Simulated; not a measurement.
# SiO2 (P3_121): Zr_Si, q = 0, part 2 of 2

One charge state (0) of a substitutional impurity in SiO2 (P3_121), run in a cell of 72 host atoms with 1 Si taken out and 1 Zr put in.

Plane-wave PAW DFT, r2SCAN; relaxation and single points of a defect supercell.

So far: The structure; Geometry, r2SCAN.

### 3. Levels and charges at this geometry

Level of this step: plane-wave PAW DFT, r2SCAN; single point of a neutral defect supercell on the structure relaxed with r2SCAN; PAW set soft_1.

The relaxed structure is kept and the sampling changed to a 2×2×2 shifted mesh. This run also reports how far each state near the gap is spread.

The sampling is now a 2×2×2 shifted mesh.

The input, q0.point/input.yaml:

```yaml
crystal:
  checkpoint: "../q0.relax.run"
  host: checkpoint
basis:
  ecutwfc: 500
  xc_grid: 2
hamiltonian:
  xc: r2scan
  pseudopotentials: { kind: paw, paw: { folder: soft_1 } }
kpoints:
  mp_grid: { grid: [2, 2, 2], shift: [0.5, 0.5, 0.5] }
scf:
  occupations: { method: fermi_dirac, width: 0.01 }
  max_iter: 80
output:
  forces: true
  eigenvalues: true
  charged_corrections:
    epsilon: [2.49, 2.49, 2.52]
    static_epsilon: [4.64, 4.64, 4.86]
    defect_position: [0.265514, 0.265514, 0.5]
  eigenstates: { localisation: true }
  populations: true
  band_densities: [{ bands: [v1, v1] }, { bands: [c1, c1] }]
  write_density: true
  write_potential: true
  volumetric_format: npy
  elf: true
checkpoint:
  read: "../q0.relax.run"
  write: "../q0.point.run"
  compress: false
  write_wavefunctions: false
  write_every: 100000
```

Run with:

```
$ dft run input.yaml --threads 4 --pin off --max-ram 15073MiB --backend cpu --events-out ev --progress --plain --runs-dir out
```

Numbers of over 12 decimals in the logs are rounded to 6 here.

The log of the run:

```text
[...]
crystal.checkpoint: the structure is that of <dir>, a `relax` run, at its step 8: its result, under r2scan at a charge of 0 e; 72 atoms read, 0 with a starting moment; crystal.structure_sha256 for this input is
[...]
Crystal: 72 atoms, lattice volume = 908.797 Å³
Basis set: ecut = 500 eV, 23025 PW (Γ), exchange–correlation on 144×144×160 points (8 copies of the dense FFT grid, shifted against one another)
Bands: 268, of which v1, the nominal top of the filled ones, is band 196 counted from 1 (195 counted from 0)
Symmetry: 1 space group operations
[...]
k-points: 4 of 8 (time reversal used)
[...]
SCF iter   4: F=-46278.868782 eV  HF=-46278.868782 eV  |F-HF|=7.17e-9  |Δ(HF+E_count)|=   1.75e-8  Δρ=2.19e-6  dr2=4.03e-8  dr2_τ=3.08e-9  ethr=2.55e-11  ⟨swp⟩=11.8  Hψ=8517  notcnv=0
SCF 1 converged in 4 iterations: F = -46278.868782 eV  dr2 = 4.03e-8
[...]
SCF converged after 4 iterations
Free energy (F): -46278.868782 eV
[...]
Internal energy: -46278.868782 eV  (E = F + TS)
E sigma→0 (E₀):  -46278.868782 eV
Fermi energy:    5.665429 eV
[...]
--- Forces (eV/Å), atoms counted from 1 ---
  atom   1  Si    -0.00184663    -0.00173200    -0.00100160
  atom   2  Si    -0.00077360    -0.00181208    -0.00134812
  [... 1 atom left out ...]
  atom   4  O      0.00404250    -0.00411601     0.00401388
  [... 4 atoms left out ...]
  atom   9  O     -0.00015806    -0.00205540    -0.00146048
  atom  10  Zr    -0.00358604    -0.00304783     0.00004239
  [... 1 atom left out ...]
  atom  12  Si    -0.00083423    -0.00247326     0.00381579
  [... 1 atom left out ...]
  atom  14  O     -0.00076551    -0.00060250     0.00127780
  [... 1 atom left out ...]
  atom  16  O     -0.00578816     0.00261048    -0.00664495
  [... 13 atoms left out ...]
  atom  30  Si    -0.00118079    -0.00225068     0.00126531
  [... 7 atoms left out ...]
  atom  38  Si    -0.00277843    -0.00164949     0.00036066
  [... 6 atoms left out ...]
  atom  45  O      0.00010093     0.00037401    -0.00094741
  [... 27 atoms left out ...]
  max |Σ_I F_I| component: 8.16e-4 eV/Å
--- Band table (eV) ---
[...]
[... further k-points left out ...]
--- Löwdin populations: 72 sites ---
  site symbol       q [e]
     0     Si      2.1979
     1     Si      2.2327
  [... 1 atom left out ...]
     3      O      6.7408
  [... 4 atoms left out ...]
     8      O      6.7399
     9     Zr     10.3371
  [... 1 atom left out ...]
    11     Si      2.2327
  [... 1 atom left out ...]
    13      O      6.7398
  [... 1 atom left out ...]
    15      O      6.7408
  [... 13 atoms left out ...]
    29     Si      2.2320
  [... 7 atoms left out ...]
    37     Si      2.2321
  [... 6 atoms left out ...]
    44      O      6.7958
  [... 27 atoms left out ...]
  spilling = 0.013106 (of n_electrons = 392.000000)
--- Band densities, each state counted as filled ---
  window                                       electrons  max residual (eV)  cut levels
  bands: [v1, v1]                               2.000000             3.5e-9           0
  bands: [c1, c1]                               2.000000             7.0e-5           0
```

The job ended after 1.8 min (4 threads of Arm Neoverse V1, shared host; peak memory 5.6 GiB; 7 min of CPU time).

Under r2SCAN at a 2×2×2 shifted mesh the largest force component on this structure is 0.01 eV/Å.

From eigenstates.tsv, first k-point; energies on the run's zero. The participation number counts the atoms that a state is spread over, of 72; bands count from 0.

| spin | band | energy (eV) | occupation | participation | largest share on | share |
| --- | --- | --- | --- | --- | --- | --- |
| both | 190 | 2.132 | 2.00 | 35.2 | O5 | 0.05 |
| both | 191 | 2.152 | 2.00 | 40.6 | O4 | 0.05 |
| both | 192 | 2.176 | 2.00 | 37.7 | O32 | 0.05 |
| both | 193 | 2.205 | 2.00 | 39.3 | O63 | 0.06 |
| both | 194 | 2.224 | 2.00 | 36.1 | O14 | 0.05 |
| both | 195 | 2.241 | 2.00 | 25.3 | O9 | 0.11 |
| both | 196 | 9.069 | 0.00 | 2.3 | Zr10 | 0.64 |
| both | 197 | 9.151 | 0.00 | 2.3 | Zr10 | 0.64 |
| both | 198 | 9.672 | 0.00 | 65.8 | Zr10 | 0.02 |
| both | 199 | 9.990 | 0.00 | 3.7 | Zr10 | 0.50 |
| both | 200 | 10.267 | 0.00 | 9.9 | Zr10 | 0.29 |

Under r2SCAN at the first k-point of a 2×2×2 shifted mesh, the highest filled state is spread over 25 of 72 atoms, and the lowest empty one, 6.83 eV above it, is spread over 2 of 72 atoms.

Löwdin populations of the atoms near the centre, and their excess over far atoms of the same element, which can also hold differences between inequivalent host sites (the log counts sites from 0):

| atom | distance from the centre (Å) | electrons | excess |
| --- | --- | --- | --- |
| Zr10 | 0.19 | 10.337 | - |
| O4 | 1.84 | 6.741 | -0.050 |
| O16 | 1.84 | 6.741 | -0.050 |
| O14 | 2.05 | 6.740 | -0.051 |
| O9 | 2.05 | 6.740 | -0.051 |
| Si2 | 3.15 | 2.233 | 0.033 |
| Si12 | 3.15 | 2.233 | 0.033 |
| Si38 | 3.31 | 2.232 | 0.032 |

Smooth density of the highest filled band in the ac plane at fractional y = 0.266, through the centre, with atoms of Si and O and Zr within 0.45 Å of it.

Values in units of 1e-2 Å⁻³, 13 rows by 16 columns, each cell a mean:
```
0.1 0.1 0.4 0.1 0.0 0.3 1.8 1.0 0.1 0.1 0.4 0.2 0.0 0.2 1.9 2.0
0.0 0.1 1.1 1.4 0.1 0.2 0.9 0.2 0.0 0.2 1.7 1.2 0.1 0.1 0.6 0.2
0.0 0.0 0.2 0.3 0.0 0.0 0.0 0.0 0.0 0.0 0.2 0.2 0.0 0.0 0.0 0.0
0.2 0.2 0.0 0.0 0.0 0.0 0.0 0.0 0.1 0.1 0.0 0.0 0.0 0.0 0.0 0.1
0.1 0.1 0.0 0.1 0.1 0.1 0.0 0.0 0.0 0.0 0.0 0.0 0.0 0.0 0.0 0.0
0.1 0.0 0.0 0.0 0.2 0.1 0.1 0.2 0.1 0.0 0.0 0.0 0.0 0.0 0.1 0.1
0.4 0.0 0.1 0.2 0.4 0.3 1.5 7.4 1.7 0.1 0.0 0.0 0.0 0.1 0.9 3.5
0.2 0.2 0.8 0.4 0.1 0.0 1.1 6.4 1.1 0.0 0.2 0.6 0.2 0.4 2.2 1.9
0.0 0.1 0.7 0.7 0.1 0.0 0.1 0.2 0.0 0.0 0.4 1.4 0.4 0.0 0.2 0.1
0.1 0.1 0.1 0.1 0.0 0.0 0.0 0.0 0.1 0.3 0.1 0.1 0.0 0.0 0.0 0.0
0.3 0.2 0.0 0.0 0.1 0.0 0.0 0.0 0.8 1.4 0.3 0.0 0.0 0.0 0.0 0.0
0.0 0.0 0.0 0.0 0.1 0.1 0.0 0.0 0.1 0.2 0.0 0.0 0.1 0.0 0.0 0.0
0.0 0.0 0.0 0.0 0.0 0.0 0.1 0.2 0.0 0.0 0.0 0.0 0.0 0.0 0.2 0.3
```
Columns run along a (9.8 Å), rows up along c (10.8 Å). Atoms in or near the plane, at fractional coordinates: Si at (0.27, 0.00), Si at (0.00, 0.32), O at (0.48, 0.44), Zr at (0.28, 0.50), Si at (0.01, 0.83), O at (0.14, 0.89), O at (0.43, 0.94), Si at (0.77, 0.00), Si at (0.52, 0.33), O at (0.94, 0.44), Si at (0.78, 0.50), Si at (0.50, 0.83), O at (0.93, 0.94).

Smooth density of the lowest empty band in the ac plane at fractional y = 0.266, through the centre, with atoms of Si and O and Zr within 0.45 Å of it.

Ten steps, logarithmic in the rise over the least value, from '_' (0.00 Å⁻³) to '@' (0.66 Å⁻³), each cell a mean:
```
________________________________________________________
________________________________________________________
________________________________________________________
________________________________________________________
________________________________________________________
________________________________________________________
________________________________________________________
________________________________________________________
__________::----..__..::..______________________________
________..==****--==++==--..____________________________
__________==##%%##@@%%**--..____________________________
____..::--==**##%%@@%%**::......________________________
____..--++**####%%##==::::++==::..______________________
______..--==--##%%##==__::==--::________________________
____....::....==++++--__....____________________________
__..::::::____..::::..__..::..__________________________
____....__________________..____________________________
________________________________________________________
________________________________________________________
________________________________________________________
________________________________________________________
________________________________________________________
________________________________________________________
________________________________________________________
```
Columns run along a (9.8 Å), rows up along c (10.8 Å). Atoms in or near the plane, at fractional coordinates: Si at (0.27, 0.00), Si at (0.00, 0.32), O at (0.48, 0.44), Zr at (0.28, 0.50), Si at (0.01, 0.83), O at (0.14, 0.89), O at (0.43, 0.94), Si at (0.77, 0.00), Si at (0.52, 0.33), O at (0.94, 0.44), Si at (0.78, 0.50), Si at (0.50, 0.83), O at (0.93, 0.94).

ELF in the ac plane at fractional y = 0.266, through the centre, with atoms of Si and O and Zr within 0.45 Å of it. It is the smooth field of the valence electrons, not physical close to the nuclei.

Ten even steps from '_' (0.01) to '@' (0.83), each cell a mean:
```
**....++##%%++::::%%@@@@@@@@**....==**##==::::%%@@%%%%@@
##::++%%@@@@@@++::%%@@##%%@@**::==%%@@@@@@++::%%@@####@@
++::##@@@@@@@@**..==%%@@@@@@==::##@@@@@@@@++..++%%@@@@@@
::..++%%@@@@%%++__..==****==::..++%%@@@@%%==__..==****==
--::::--++**==::______....::----::--++**++::______......
**##++::________________::**%%%%**::________________::==
##%%**::______....______--##@@@@%%==..______________::++
****==..__..--++++::____--##%%%%##--______....______..==
----..____..--====::______--++++--________::--::______..
____________..::::..____________________..::----..______
..________==%%%%%%%%--__::--..______....::::::....::----
**::____..##@@**++%%==--%%@@##--____......::::::**%%@@@@
%%--__....==%%####%%==##@@@@@@**....--++==::::**@@@@%%@@
%%::::++##++==++**====%%%%%%@@**::--##@@@@**::**@@%%**@@
**::++%%@@@@##--____==%%@@@@@@++--##@@@@@@%%::::##@@@@@@
::..**@@@@@@@@**..__::==****==::::##@@@@@@##::__--++**==
::::--++##%%##++..____......::--::--++****==..____......
####==..::::::__________..--##%%##==......__________::**
@@%%**::________________..++%%@@@@**::____________..--##
%%##++..______::::..____..++%%@@%%++..____....______--**
++==::______::--====..____::****++::____..::--::____..--
__________..::==++==..________..________::----::________
__________....::--::..::::..__________....::::..::::--::
==____..::::..::::--##%%%%##--______......::::--##%%@@%%
```
Columns run along a (9.8 Å), rows up along c (10.8 Å). Atoms in or near the plane, at fractional coordinates: Si at (0.27, 0.00), Si at (0.00, 0.32), O at (0.48, 0.44), Zr at (0.28, 0.50), Si at (0.01, 0.83), O at (0.14, 0.89), O at (0.43, 0.94), Si at (0.77, 0.00), Si at (0.52, 0.33), O at (0.94, 0.44), Si at (0.78, 0.50), Si at (0.50, 0.83), O at (0.93, 0.94).

From the caveats of place-levels on the r2SCAN run of this state at a 2×2×2 shifted mesh, each cut to its opening words:

- charge 0: its displacements don't fall off away from the defect: farther atoms stand 0.091 Å off the host's places

### 4. Outcome

```json
{"charge": "0", "total moment": "none, the run has no spin polarisation", "energy gained in the first finished relaxation of this state as set up": "13.45 eV, from the randomly displaced start", "largest displacement from the ideal sites": "0.45 Å", "neighbours of Zr10": "O 1.93, O 1.93, O 1.95, O 1.95, Si 3.24, Si 3.24, Si 3.25, Si 3.25 Å", "move of Zr10 off its site": "0.19 Å", "highest filled state at the first k-point": "spread over 25 of 72 atoms", "lowest empty state at the first k-point": "6.83 eV above it, spread over 2 of 72 atoms"}
```

In words: At charge 0 the cell relaxes by 13.45 eV from its start (a figure that depends in part on that start) in its first finished relaxation; after the last one (r2SCAN) atoms stand up to 0.45 Å from the ideal sites; at the first k-point the highest filled state is spread over 25 of 72 atoms and the lowest empty one lies 6.83 eV above it. place-levels (r2SCAN) holds charge 0 at 0 μB, and puts (+1/0) at 0.00 eV (with band filling) and (0/−1) at 6.87 eV above the valence top, with a gap of 6.60 eV. The energy fell by 13.448 eV from the randomly displaced start; against the sites as typed, O9 ends farthest off, by 0.45 Å, once the mean shift is taken out. Keep in mind: r2SCAN makes the gap too small and tends to spread out bound carriers.

[Logs are printed without paths, hosts, clocks, repeated set-up lines and the standing remarks that a program may print on its own settings, such as how far it seeks lower states.]

[Hosts, paths, dates, database ids (printed as entryN), source tags and the programs' standing remarks are cut or masked in the printed files.]

[A defect's name tells the site on which it was built; relaxed atoms can leave that site.]

[For some hosts the program warned that the k-mesh of the response run may be too coarse for force constants and the static dielectric constant; such warnings are not shown here.]
